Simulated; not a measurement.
# V_Zn (0) in a 36-atom cell of ZnS (F-43m), part 2 of 2

Aim: the structure, spin and electronic states of V_Zn in ZnS (F-43m) with charge 0. The model is a cell of 36 host atoms with 1 Zn taken out.

Plane-wave PAW DFT, r2SCAN; relaxation and single points of a defect supercell.

So far: Set-up; Relaxing the atoms, r2SCAN.

## Step 3: Single point

Level of this step: plane-wave PAW DFT, r2SCAN; single point of a neutral defect supercell on the structure relaxed with r2SCAN; PAW set soft_1.

Defect states can disperse in a cell of this size, so the energy is taken again at a 2×2×2 shifted mesh, on the relaxed structure. This run also reports how far each state near the gap is spread, and the spin density at the nuclei.

The sampling is now a 2×2×2 shifted mesh.

q0_M2.point/input.yaml reads:

```yaml
crystal:
  checkpoint: "../q0_M2.relax.run"
  host: checkpoint
basis:
  ecutwfc: 500
  xc_grid: 2
hamiltonian:
  xc: r2scan
  pseudopotentials: { kind: paw, paw: { folder: soft_1 } }
kpoints:
  mp_grid: { grid: [2, 2, 2], shift: [0.5, 0.5, 0.5] }
magnetization:
  spin_polarized: true
  initial_magnetization: 2
  spin_locking: { lock_magnetization: hard }
scf:
  occupations: { method: fermi_dirac, width: 0.01 }
  max_iter: 100
output:
  forces: true
  eigenvalues: true
  charged_corrections:
    epsilon: 6.09
    static_epsilon: 9.21
    defect_position: [0.5, 0.333333, 0.666667]
  eigenstates: { localisation: true }
  populations: true
  efg: {}
  band_densities: [{ bands: [v1, v1] }, { bands: [c1, c1] }]
  write_density: true
  write_potential: true
  volumetric_format: npy
checkpoint:
  read: "../q0_M2.relax.run"
  write: "../q0_M2.point.run"
  compress: false
  write_wavefunctions: false
  write_every: 100000
```

On the command line:

```
> dft run input.yaml --threads 4 --pin off --max-ram 7536MiB --backend cpu --events-out ev --progress --plain --runs-dir out
```

Numbers of over 12 decimals in the logs are rounded to 6 here.

The program printed:

```text
[...]
crystal.checkpoint: the structure is that of <dir>, a `relax` run, at its step 8: its result, under r2scan at a charge of 0 e; 35 atoms read, 0 with a starting moment; crystal.structure_sha256 for this input is
[...]
Crystal: 35 atoms, lattice volume = 704.785 Å³
Basis set: ecut = 500 eV, 17901 PW (Γ), exchange–correlation on 120×180×180 points (8 copies of the dense FFT grid, shifted against one another)
Bands: 192, of which v1, the nominal top of the filled ones, is band 156 counted from 1 (155 counted from 0)
Symmetry: 1 space group operations
[...]
k-points: 4 of 8 (time reversal used)
[...]
Stability of the state it starts from, as read at its close in the collinear treatment: not read, because the mixer in use, unlike msr1, does not test its closes by its own steps (another_mixer); its run was given moments
Starting moments: Σ|m| = 2 μB on 35 of 35 sites; this step starts from the density that it was given
[...]
SCF iter  17: F=-72871.923923 eV  HF=-72871.923923 eV  |F-HF|=1.04e-8  |Δ(HF+E_count)|=   2.79e-8  Δρ=4.25e-7 (↑4.25e-7 ↓4.12e-7)  dr2=4.49e-9  dr2_τ=2.19e-11  dr2_m=2.38e-10  M=2.000 μB ∫|m|=2.198 μB  ethr=7.48e-12  ⟨swp⟩=8.9  Hψ=9732  notcnv=0
SCF 1 converged in 17 iterations: F = -72871.923923 eV  dr2 = 4.49e-9
[...]
this state was not tested for a lower state beside it, because the mixer in use, unlike msr1, does not test its closes by its own steps (another_mixer; see scf.mixing.algorithm and scf.lower_state_search)
SCF converged after 17 iterations
Magnetization: 2.0000 μB (157.0000 up, 155.0000 down)
Absolute magnetization: 2.2069 μB (∫|ρ↑−ρ↓|, with the PAW one-centre terms)
[...]
Per-site moments (μB) at R_I (Å): [(0.00212048, 0.960557), (0.076515, 0.961920), (0.00371811, 0.962554), [... 32 left out ...]
Free energy (F): -72871.923923 eV
[...]
Internal energy: -72871.923917 eV  (E = F + TS)
E sigma→0 (E₀):  -72871.923920 eV
Entropy (-TS):   -0.000006 eV (-0.000 meV/atom)
Fermi energy:    5.130524 (↑ 6.886552, ↓ 5.026122) eV
[...]
--- Forces (eV/Å), atoms counted from 1 ---
  atom   1  Zn    -0.01681417    -0.02057011    -0.01912611
  atom   2  S      0.01240331     0.06574797     0.03891577
  [... 1 atom left out ...]
  atom   4  S     -0.12045710    -0.19937085    -0.19855879
  atom   5  Zn     0.01472018    -0.02681056    -0.04455905
  atom   6  S      0.00376715    -0.01377522    -0.02144440
  atom   7  Zn     0.03166234    -0.02450185    -0.02144326
  [... 1 atom left out ...]
  atom   9  Zn     0.01123792    -0.03964379    -0.02173638
  atom  10  S     -0.00084017    -0.02542456    -0.01120003
  [... 6 atoms left out ...]
  atom  17  Zn     0.02617683    -0.02297758    -0.02979217
  [... 4 atoms left out ...]
  atom  22  S     -0.10611146     0.11234231     0.11079520
  atom  23  Zn    -0.05370314     0.13440386    -0.03912711
  [... 3 atoms left out ...]
  atom  27  Zn    -0.05037196    -0.04240056     0.13214594
  [... 8 atoms left out ...]
  max |Σ_I F_I| component: 1.21e-4 eV/Å
--- PAW observables at the nuclei: V_zz in 10²¹ V/m², potentials from the cell's mean, atoms counted from 1 ---
  [... 6 lines on atoms farther from the defect left out ...]
  atom   4  S  V_zz =    +1.113393   η = 0.7345   by run symmetry: allowed
            electrostatic potential = -1632.207069 V   contact ρ = 19869.347341 e/Å³   contact ρ_s (e/Å³): all electrons +0.638294, valence +0.576284
  atom   5  Zn V_zz =    -1.552924   η = 0.5525   by run symmetry: allowed
[...]
atom   6  S  V_zz =    +3.051215   η = 0.0404   by run symmetry: allowed
[...]
atom   7  Zn V_zz =    +1.518303   η = 0.7400   by run symmetry: allowed
[...]
atom   9  Zn V_zz =    -1.565158   η = 0.5824   by run symmetry: allowed
[...]
atom  10  S  V_zz =    +3.044762   η = 0.0398   by run symmetry: allowed
[...]
atom  17  Zn V_zz =    +1.478317   η = 0.7670   by run symmetry: allowed
[...]
atom  22  S  V_zz =    +1.175316   η = 0.1854   by run symmetry: allowed
[...]
atom  23  Zn V_zz =    -1.902171   η = 0.3337   by run symmetry: allowed
[...]
atom  27  Zn V_zz =    -1.895494   η = 0.3300   by run symmetry: allowed
[...]
--- Band table (eV; the first three rows and the last of 8) ---
[...]
[... further k-points left out ...]
--- Löwdin populations: 35 sites ---
  site symbol       q [e]    m [muB]
     0     Zn     10.6772     0.0004
     1      S      7.0711     0.1168
  [... 1 atom left out ...]
     3      S      6.9291     0.3054
     4     Zn     10.6751     0.0009
     5      S      6.9241     0.3670
     6     Zn     10.6718     0.0011
  [... 1 atom left out ...]
     8     Zn     10.6752     0.0009
     9      S      6.9242     0.3666
  [... 6 atoms left out ...]
    16     Zn     10.6719     0.0011
  [... 4 atoms left out ...]
    21      S      6.9387     0.3072
    22     Zn     10.6788     0.0009
  [... 3 atoms left out ...]
    26     Zn     10.6787     0.0009
  [... 8 atoms left out ...]
  spilling = 0.010505 (of n_electrons = 312.000000)
--- Band densities, each state counted as filled ---
  window                                       electrons  max residual (eV)  cut levels
  bands: [v1, v1]                    1.000000 + 1.000000             2.5e-4           0
  bands: [c1, c1]                    1.000000 + 1.000000             1.8e-4           0
```

It took 85 s on 4 threads of Intel Xeon 6975P-C (Granite Rapids), shared host; peak memory 4 GiB.

The column dr2 measures how far the density is from self-consistency, as an energy; F and HF (Harris–Foulkes) agree once it is small.

Under r2SCAN at a 2×2×2 shifted mesh the largest force component on this structure is 0.32 eV/Å, so it isn't at rest in these settings.

States next to the filling edge at the first k-point, on the run's own zero (eigenstates.tsv). The participation number counts the atoms that a state is spread over, of 35; bands count from 0.

| spin | band | energy (eV) | occupation | participation | largest share on | share |
| --- | --- | --- | --- | --- | --- | --- |
| down | 149 | 4.449 | 1.00 | 24.0 | S29 | 0.08 |
| down | 150 | 4.455 | 1.00 | 23.3 | S35 | 0.08 |
| down | 151 | 4.631 | 1.00 | 23.6 | S10 | 0.07 |
| down | 152 | 4.756 | 1.00 | 20.7 | S12 | 0.08 |
| down | 153 | 4.911 | 1.00 | 5.3 | S4 | 0.35 |
| down | 154 | 4.934 | 1.00 | 19.7 | S6 | 0.09 |
| down | 155 | 5.250 | 0.00 | 13.4 | S22 | 0.18 |
| down | 156 | 5.415 | 0.00 | 10.1 | S6 | 0.20 |
| down | 157 | 8.685 | 0.00 | 34.1 | Zn3 | 0.04 |
| down | 158 | 9.514 | 0.00 | 32.8 | Zn21 | 0.06 |
| down | 159 | 9.770 | 0.00 | 27.2 | Zn3 | 0.07 |
| up | 151 | 4.498 | 1.00 | 21.5 | S6 | 0.09 |
| up | 152 | 4.502 | 1.00 | 12.6 | S4 | 0.22 |
| up | 153 | 4.558 | 1.00 | 17.5 | S22 | 0.17 |
| up | 154 | 4.700 | 1.00 | 23.7 | S10 | 0.08 |
| up | 155 | 4.985 | 1.00 | 26.2 | S22 | 0.07 |
| up | 156 | 5.136 | 1.00 | 26.5 | S6 | 0.06 |
| up | 157 | 8.637 | 0.00 | 34.3 | Zn21 | 0.04 |
| up | 158 | 9.483 | 0.00 | 33.1 | Zn21 | 0.05 |
| up | 159 | 9.739 | 0.00 | 27.0 | Zn3 | 0.07 |
| up | 160 | 9.748 | 0.00 | 25.8 | Zn32 | 0.07 |
| up | 161 | 9.791 | 0.00 | 24.5 | Zn5 | 0.07 |

Under r2SCAN at the first k-point of a 2×2×2 shifted mesh, the highest filled state is spin up, spread over 26 of 35 atoms, and the lowest empty one, 0.11 eV above it, is spin down, spread over 13 of 35 atoms.

Valence electrons by atom (Löwdin), nearest atoms first, with the excess over far atoms of the same element, which can also hold differences between inequivalent host sites (the log counts sites from 0):

| atom | distance from the centre (Å) | electrons | excess |
| --- | --- | --- | --- |
| S4 | 2.18 | 6.929 | -0.180 |
| S22 | 2.26 | 6.939 | -0.170 |
| S6 | 2.37 | 6.924 | -0.185 |
| S10 | 2.37 | 6.924 | -0.185 |
| Zn23 | 3.74 | 10.679 | 0.003 |
| Zn27 | 3.74 | 10.679 | 0.003 |
| Zn5 | 3.74 | 10.675 | -0.001 |
| Zn9 | 3.75 | 10.675 | -0.001 |

The largest moments in the atoms' spheres: S6 0.22, S10 0.22, S4 0.19, S22 0.19, S2 0.08, S16 0.08 μB.

Isotropic hyperfine couplings from the contact spin densities (Fermi contact term with core polarisation, no dipolar part), the largest:

| atom | isotope | distance from the centre (Å) | contact spin density (e/Å³) | A (MHz) |
| --- | --- | --- | --- | --- |
| S6 | 33S | 2.37 | 0.750 | 19.1 |
| S10 | 33S | 2.37 | 0.750 | 19.1 |
| S22 | 33S | 2.26 | 0.651 | 16.6 |
| S4 | 33S | 2.18 | 0.638 | 16.2 |
| Zn11 | 67Zn | 3.78 | -0.645 | -13.4 |
| Zn23 | 67Zn | 3.74 | -0.423 | -8.8 |
| Zn27 | 67Zn | 3.74 | -0.423 | -8.8 |
| Zn25 | 67Zn | 3.79 | -0.413 | -8.6 |
| Zn34 | 67Zn | 3.80 | -0.413 | -8.6 |
| Zn32 | 67Zn | 3.79 | -0.392 | -8.1 |

Spin density in the bc plane at fractional x = 0.500, through the centre, with atoms of Zn within 0.45 Å of it.

Ten even steps from '_' (-0.002 e/Å³) to '@' (0.067 e/Å³), each cell a mean:
```
==::______....______::==..____________________________________..
__..____________________________________________________________
__________..==++--..____________________________________________
__________..++@@@@**::__________________________________________
____________::==**++--..________________________________________
______________....::..__________________________________________
________________________________________________________________
**::______......____________....________--**::________________--
==--______..==++--..______..::====..______----______....______..
__________..==%%@@++::____..--**@@**..______________::::::..____
________..::--++%%##--..____..==%%%%::__..__________..::::::..__
__________..::::::--::..______..--==::__....__________........__
____________......________________________..____________________
________________________________________________________________
__________________..::..________________..______________________
--..______________..##++________________--**::________________::
::..________..______::--..________________----______....________
__________........__________________________________....________
__________..::::::..________________________________......______
____________..::::..____________________________________........
______________......______________________________________....__
________________________________________________________________
____________________..________________________________________..
++..______....____..**==__________________..________________..==
```
Columns run along b (11.4 Å), rows up along c (11.4 Å). Atoms in or near the plane, at fractional coordinates: Zn at (0.00, 0.00), Zn at (0.00, 0.33), Zn at (0.01, 0.66), Zn at (0.33, 0.00), Zn at (0.33, 0.34), Zn at (0.67, 0.00), Zn at (0.66, 0.34), Zn at (0.67, 0.67).

Electrostatic potential energy in the bc plane at fractional x = 0.500, through the centre, with atoms of Zn within 0.45 Å of it. With pseudopotentials it is smooth inside the atoms' cores, unlike the true potential.

Values in eV, 13 rows by 16 columns, each cell a mean:
```
-41 -13   4   0  -5 -37 -24   4   1   1 -27 -36  -1   3   2 -15
  5   6   6  -6  -1   6   5   7  -3  -7   5   5   7   2  -8   3
  8  10  10   9   8  10  11  10   8   4   6   9  10   9   5   5
-20   6  10  11  11  11  11  11   8 -11 -33  -6   9   9   3 -27
-53 -16   6   5  10  11  11  10   6  -4 -45 -41   1   6   4 -26
 -5  -2   4 -11  -4  10  11   9  -3  -5   1  -6   4   1  -6   3
  9   9   9   4   1   8  11  11   7   1   6   9   9   8   2   4
 -4   8   9   5 -17 -14   6  10   8  -6 -16   3   9   9   2 -16
-50  -6   8   6 -26 -55 -19   7   7 -10 -53 -36   4   8   2 -41
-21  -6   4  -3   1 -12  -9   5  -3  -1  -9 -19   2   0  -3  -2
  8   8   8   0   0   8   9   9   2  -3   6   8   8   6  -4   3
  6  10  10   7  -1   3   9  10   8   2   0   8  10   9   5  -1
-36   1   9   6 -30 -45  -7   9   8 -13 -49 -23   7   9   0 -41
```
Columns run along b (11.4 Å; values clipped at the 3rd and 97th percentile), rows up along c (11.4 Å). Atoms in or near the plane, at fractional coordinates: Zn at (0.00, 0.00), Zn at (0.00, 0.33), Zn at (0.01, 0.66), Zn at (0.33, 0.00), Zn at (0.33, 0.34), Zn at (0.67, 0.00), Zn at (0.66, 0.34), Zn at (0.67, 0.67).

Valence density in the bc plane at fractional x = 0.500, through the centre, with atoms of Zn within 0.45 Å of it. It is the smooth field of the valence electrons, not physical close to the nuclei.

Ten steps, logarithmic in the rise over the least value, from '_' (0 e/Å³) to '@' (29 e/Å³), each cell a mean:
```
@@##==............--##%%**::..........::==%%%%==::..........::**
----::....::::::::..::----::....::::::::..::----....::::::::..::
..........::::::::::............::::::::........__....::::::::..
__________....::::....__________..::::::....__________..::::::..
______________......______________..........____________........
..__________________________________....::..______________......
==::________________________________..--++++::..__________..--++
@@##--..____________________________..==%%@@##--..________..==%%
%%%%==::..........____________........::++%%%%==::..........::++
--==--....::::::::..__________..::::::::::------....::::::::....
............::::::::..________..::::::::........__....::::::::..
__________....::::::..__________..::::::....__________..::::::..
______________........____________..........____________........
..____________....::::..____________..::::..______________..::..
++::__________..--++##==..__________..--++++--..__________::==**
@@**::..______..::**@@@@++..________..==%%@@##--..________..++%%
%%##--............--**##++::..........::++%%##==::..........::**
----::....::::::::....::::......::::::::..::--::....::::::::....
......__....::::::....________..::::::::......____....::::::::..
__________....::::....__________..::::::....__________..::::::..
______________........____________..........____________........
..____________....::..______________....::..______________......
==::__________..::==++--..__________..--++++--..__________..--++
@@**::..______..::**@@%%==..________..--##@@##--..________..==%%
```
Columns run along b (11.4 Å), rows up along c (11.4 Å). Atoms in or near the plane, at fractional coordinates: Zn at (0.00, 0.00), Zn at (0.00, 0.33), Zn at (0.01, 0.66), Zn at (0.33, 0.00), Zn at (0.33, 0.34), Zn at (0.67, 0.00), Zn at (0.66, 0.34), Zn at (0.67, 0.67).

From the caveats of place-levels on the r2SCAN run of this state at a 2×2×2 shifted mesh, each cut to its opening words:

- charge 0 (2 μB): its alignment with the host at atomic sites is doubtful: the mean over the far sites moves by +0.0566 eV from their farther parts to their nearer, more than [...]
- charge 0 (2 μB): its displacements don't fall off away from the defect: farther atoms stand 0.018 Å off the host's places
- charge 0 (2 μB): its moments are held at its close (magnetization.spin_locking), by a field of 0.005 eV a Bohr magneton, and its energy and levels are of the state that this [...]
- charge 0 (2 μB): flagged: stability check not made

## Step 4: Outcome

- charge: 0
- total moment: 2.00 μB, locked in the input
- energy gained in the first finished relaxation of this state as set up: 0.48 eV, from the randomly displaced start
- largest displacement from the ideal sites: 0.14 Å
- atoms nearest to the centre: S 2.18, S 2.26, S 2.37, S 2.37, Zn 3.74, Zn 3.74, Zn 3.74, Zn 3.75, Zn 3.77, Zn 3.78, Zn 3.78, Zn 3.78, Zn 3.79, Zn 3.79 Å
- highest filled state at the first k-point: spin up, spread over 26 of 35 atoms
- lowest empty state at the first k-point: 0.11 eV above it, spin down, spread over 13 of 35 atoms
- largest moment in an atom's sphere: 0.22 μB on S6; 1 other comes within a tenth of that

In words: At charge 0 the cell relaxes by 0.48 eV from its start (a figure that depends in part on that start) in its first finished relaxation; after the last one (r2SCAN) atoms stand up to 0.14 Å from the ideal sites; at the first k-point the highest filled state is spread over 26 of 35 atoms and the lowest empty one lies 0.11 eV above it. place-levels (r2SCAN) holds charge 0 at 2 μB (lowest) and 0 μB (0.07 eV over the lowest), and puts (+1/0) at 0.00 eV (with band filling) and (0/−1) at 0.22 eV above the valence top, with a gap of 2.70 eV. The energy fell by 0.476 eV from the randomly displaced start; against the sites as typed, S4 ends farthest off, by 0.14 Å, once the mean shift is taken out. Under r2SCAN the spin or a carrier reads as spread out; as far as it is, those hyperfine couplings shrink as the cell grows and aren't those of a centre alone. Limits: the images are only 7.6 Å apart; r2SCAN makes the gap too small and tends to spread out bound carriers; force components of up to 0.32 eV/Å remain in a run at the final settings.

[Logs are printed without paths, hosts, clocks, repeated set-up lines and the standing remarks that a program may print on its own settings, such as how far it seeks lower states.]

[Hosts, paths, dates, database ids (printed as entryN), source tags and the programs' standing remarks are cut or masked in the printed files.]

[A defect's name tells the site on which it was built; relaxed atoms can leave that site.]

[For some hosts the program warned that the k-mesh of the response run may be too coarse for force constants and the static dielectric constant; such warnings are not shown here.]
